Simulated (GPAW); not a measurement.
BaO2 (I4/mmm), treated twice.

```xyz
3
Lattice="-1.9008 1.9008 3.3893 1.9008 -1.9008 3.3893 1.9008 1.9008 -3.3893" Properties=species:S:1:pos:R:3 pbc="T T T"
Ba    0.0000    0.0000    0.0000
O     0.0000    0.0000    2.6484
O     0.0000    0.0000    4.1302
```

The cell and positions come from the Crystallography Open Database and are kept as given unless a step says otherwise. Spin-orbit coupling is left out unless a run names it.

The first (GPAW, G0W0 on LDA, PAW, 4×4×4 mesh, 111 bands, screening to 100 eV, Godby-Needs plasmon pole) moved the gap on the mesh from 1.97 eV to 3.77 eV.

Question: What gap does the second give (GPAW, G0W0 on LDA, PAW, 4×4×4 mesh, 111 bands, screening to 100 eV, full frequency, Hilbert transform)?

3.78 eV, that is +0.02 eV from the first. These two treatments agree here; that need not hold for other pole counts or grids.

These stock PAW sets were not made for GW.

In the G0W0 run levels were corrected at 2 k points alone, so a gap called «on the mesh» is the least over those, and an edge elsewhere would be missed.

Wall times in the study that this comes from, which may hold more runs than are used here (GPAW, LDA, BaO2, 3 atoms, k-mesh 4×4×4, cutoff 600 eV), all on 4 MPI ranks of Arm Neoverse V1, shared host:

| run | bands | screening cutoff | frequencies | wall time |
| --- | --- | --- | --- | --- |
| states at fixed density | 121 | – | – | 22 s |
| G0W0 | 111 | 100 eV | plasmon pole | 43 s |
| G0W0 | 111 | 100 eV | full frequency | 72 s |

Each time is that of one step. Some steps read the files of earlier runs, which need not all be listed here.

[Paths, hosts, dates, memory and timing lines, banners, echoed tables and standing remarks are left out of the program output.]

[Logs are printed without paths, hosts, clocks, repeated set-up lines and the standing remarks that a program may print on its own settings, such as how far it seeks lower states.]

[Runs of the session that timed out or met a known fault of the program may be left out.]

[Hosts, paths, dates, database ids (printed as entryN), source tags and the programs' standing remarks are cut or masked in the printed files.]
